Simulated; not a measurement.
# Bands, cutoff and cost in G0W0 for ZnSiAs2 (I-42d), part 2 of 2

Aim: see how the G0W0 gap of ZnSiAs2 (I-42d) on LDA moves with empty bands and screening cutoff, and what each rung costs.

G0W0 on LDA, plane waves, PAW; PAW set soft_1. Known limits of the many-body steps: not at the basis limit; no spin-orbit coupling; coarse k mesh.

So far. Step 4 (942 empty bands, screening to 180 eV): Against the run with 4×4×4 mesh, 438 empty bands, screening to 108 eV, PAW set soft_1 files, the gap moves by +0.07 eV.

### Step 5. Changing the frequency model: 4×4×4 mesh, 438 empty bands, screening to 108 eV, plasmon pole, PAW set soft_1 files

A plasmon pole stands in for the full frequency dependence of the screening; this run shows what that costs in accuracy. Bands and cutoff differ from the step before, so it is read against an earlier run that matches them.

File input.yaml:

```yaml
crystal:
  lattice:
    - [-2.8034814401, 2.8034814401, 5.4693400406]
    - [2.8034814401, -2.8034814401, 5.4693400406]
    - [2.8034814401, 2.8034814401, -5.4693400406]
  atoms:
    - { symbol: Zn, position: [0.0, 0.0, 0.0] }
    - { symbol: Zn, position: [0.75, 0.25, 0.5] }
    - { symbol: Si, position: [0.5, 0.5, 0.0] }
    - { symbol: Si, position: [0.25, 0.75, 0.5] }
    - { symbol: As, position: [0.875, 0.86220828, 0.48720828] }
    - { symbol: As, position: [0.13779172, 0.625, 0.01279172] }
    - { symbol: As, position: [0.61220828, 0.125, 0.98720828] }
    - { symbol: As, position: [0.375, 0.38779172, 0.51279172] }
kpoints:
  mp_grid: { grid: [4, 4, 4] }
hamiltonian:
  xc: lda
  pseudopotentials: { kind: paw, paw: { folder: soft_1 }, xc_functional: pbe }
scf:
  occupations: { method: fixed }
gw:
  n_empty_bands: 438
  ecut_chi: 108
  qp_bands: [v2, c2]
  qp_kpoints: band_edges
  screening: { model: godby_needs }
```

Started as:

```
> dft run input.yaml --threads 24 --pin off --max-ram 82944MiB --backend cuda --events-out ev --progress --plain --runs-dir out --devices 1 --max-vram 78GiB
```

Numbers of over 12 decimals in the logs are rounded to 6 here.

Output:

```text
GPUs: using 1 of 1 available (devices: 1).
[...]
Crystal: 8 atoms, lattice volume = 171.945 Å³
Basis set: ecut = 420 eV, 3387 PW (Γ)
Bands: 56, of which v1, the nominal top of the filled ones, is band 46 counted from 1 (45 counted from 0)
Symmetry: 8 space group operations
[...]
k-points: 13 of 64 (time reversal used)
[...]
1    47      9.0850    -7.8177    -3.8810   -11.9614  0.7955     9.3482     9.3478  root
     1    48      9.5227   -10.0949    -4.0015   -14.5876  0.7843    10.0155    10.0139  root
[...]
12    45      6.1688   -16.4531     1.6033   -14.5021  0.7811     5.8203     5.8211  root
    12    46      6.1688   -16.4531     1.6033   -14.5021  0.7811     5.8203     5.8211  root
    12    47      8.6110    -7.6502    -3.7001   -11.5557  0.7977     8.8166     8.8162  root
    12    48      8.6110    -7.6502    -3.7001   -11.5557  0.7977     8.8166     8.8162  root
[key lines of the parts left out:]
SCF converged after 9 iterations
```

Elapsed: 9.8 s, on 1 × NVIDIA GB200 (shared by 2 runs) with 24 threads of Arm Neoverse V2, shared host; peak memory 3 GiB; 70 s of CPU time.

This step gave:

```yaml
bands_summed: 484
plasmon_pole_fit_frequency: 27.16 eV
rpa_eps_infinity_on_this_mesh_eigenvalues: 15.96, 15.96, 17.77
plane_waves_in_the_screening_matrix: 445
g0w0_gap_on_the_mesh: 1.508 eV
k_of_the_valence_top: 0, 0, 0
k_of_the_conduction_bottom: 0, 0, 0
starting_gap_on_the_mesh: 0.9403 eV
least_direct_g0w0_gap_on_the_computed_points: 1.508 eV
```

Against the run with 4×4×4 mesh, 438 empty bands, screening to 108 eV, PAW set soft_1 files, the gap moves by −0.03 eV.

### Step 6. Changing the files: 4×4×4 mesh, 438 empty bands, screening to 108 eV, hard PAW files

Other atomic data (hard PAW) test the pseudisation: the cutoff goes from 420 to 660 eV and the valence electrons from 92 to 108, which opens shells that were frozen.

This step: G0W0 on LDA, plane waves, PAW.

input.yaml: that of step 5 with these lines changed.

```diff
@@ -18,3 +18,3 @@
   xc: lda
-  pseudopotentials: { kind: paw, paw: { folder: soft_1 }, xc_functional: pbe }
+  pseudopotentials: { kind: paw, source: dft }
 scf:
@@ -26,2 +26,2 @@
   qp_kpoints: band_edges
-  screening: { model: godby_needs }
+  screening: { model: contour_deformation }
```

Output:

```text
GPUs: using 1 of 1 available (devices: 1).
[...]
Crystal: 8 atoms, lattice volume = 171.945 Å³
Basis set: ecut = 660 eV, 6635 PW (Γ)
Bands: 65, of which v1, the nominal top of the filled ones, is band 54 counted from 1 (53 counted from 0)
Symmetry: 8 space group operations
[...]
k-points: 13 of 64 (time reversal used)
[...]
1    55      9.8239    -7.7971    -3.8645   -11.9468  0.7718    10.1109    10.1091  root
     1    56     10.2629   -10.0741    -4.0267   -14.5650  0.7569    10.7329    10.7270  root
[...]
12    53      6.9081   -16.4597     1.6341   -14.5078  0.7497     6.5876     6.5902  root
    12    54      6.9081   -16.4597     1.6341   -14.5078  0.7497     6.5876     6.5902  root
    12    55      9.3499    -7.6276    -3.6796   -11.5400  0.7754     9.5838     9.5827  root
    12    56      9.3499    -7.6276    -3.6796   -11.5400  0.7754     9.5838     9.5827  root
[key lines of the parts left out:]
SCF converged after 9 iterations
```

The job ended after 18 s (1 × NVIDIA GB200 (shared by 2 runs) with 24 threads; peak memory 2.7 GiB; 53 s of CPU time).

Numbers from this step:

- bands summed: 492
- RPA ε∞ on this mesh (eigenvalues): 15.96, 15.96, 17.75
- plane waves in the screening matrix: 445
- G0W0 gap on the mesh: 1.537 eV
- k of the valence top: 0, 0, 0
- k of the conduction bottom: 0, 0, 0
- starting gap on the mesh: 0.9419 eV
- least direct G0W0 gap on the computed points: 1.537 eV

Against the run with 4×4×4 mesh, 438 empty bands, screening to 108 eV, PAW set soft_1 files, the gap moves by −0.004 eV.

### Step 7. Convergence and cost

Times are wall times on 1 × NVIDIA GB200 (shared by 2 runs) with 24 threads of Arm Neoverse V2, shared host, good to a factor of about two.

```
 mesh           files            frequency  bands summed  cutoff (eV)  start (eV)  G0W0 (eV)   time  host memory (GiB)
4×4×4  PAW set soft_1  contour deformation           200           54       0.940      1.369  5.2 s                1.4
4×4×4  PAW set soft_1  contour deformation           484          108       0.940      1.541   11 s                2.2
4×4×4  PAW set soft_1  contour deformation           988          180       0.940      1.612   39 s                3.9
4×4×4  PAW set soft_1         plasmon pole           484          108       0.940      1.508  9.8 s                3.0
4×4×4        hard PAW  contour deformation           492          108       0.942      1.537   18 s                2.7
```

The parts of the quasiparticle energy at the two band edges (eV; QP = start + Σx + Σc − Vxc):

```
      run               edge  start      Σx     Σc     Vxc     Z    QP
200 bands        valence top   7.37  -17.28   1.45  -15.93  0.77  7.46
200 bands  conduction bottom   8.44   -7.25  -3.52  -11.16  0.78  8.83
484 bands        valence top   7.37  -17.28   1.11  -15.93  0.76  7.12
484 bands  conduction bottom   8.44   -7.25  -3.70  -11.16  0.78  8.66
988 bands        valence top   7.37  -17.28   0.97  -15.93  0.76  6.98
988 bands  conduction bottom   8.44   -7.25  -3.76  -11.16  0.78  8.59
```

 Where G0W0 reorders the edges (200 bands, 484 bands and 988 bands), the two states listed lie further apart at the start than the starting gap.

### Step 8. Summary of results

* 200 bands, 54 eV: 1.369 eV
* 484 bands, 108 eV: 1.541 eV
* 988 bands, 180 eV: 1.612 eV
* mesh and start: 4×4×4, LDA

**Reading.** From 200 to 988 bands the gap moves by +0.24 eV while the time grows 7.5-fold. Σc changes by −0.48 eV at the valence top and −0.24 eV at the conduction bottom, so the valence edge carries most of the change. The states at the edges change along the series or lie close to crossing, so no limit is drawn from it. The plasmon-pole model gives −0.03 eV against contour deformation, 6 % of the correction. Hard PAW files move the gap by −0.004 eV at equal bands and cutoff, +0.002 eV of it in the start. The many-body steps are scalar-relativistic: spin-orbit coupling is not in them.

[Paths, hosts, dates, memory and timing lines, banners, echoed tables and standing remarks are left out of the program output.]

[Logs are printed without paths, hosts, clocks, repeated set-up lines and the standing remarks that a program may print on its own settings, such as how far it seeks lower states.]

[Runs of the session that timed out or met a known fault of the program may be left out.]

[Cells called generated may have been cut or substituted from an entry of the Crystallography Open Database or the Materials Project.]

[Hosts, paths, dates, database ids (printed as entryN), source tags and the programs' standing remarks are cut or masked in the printed files.]
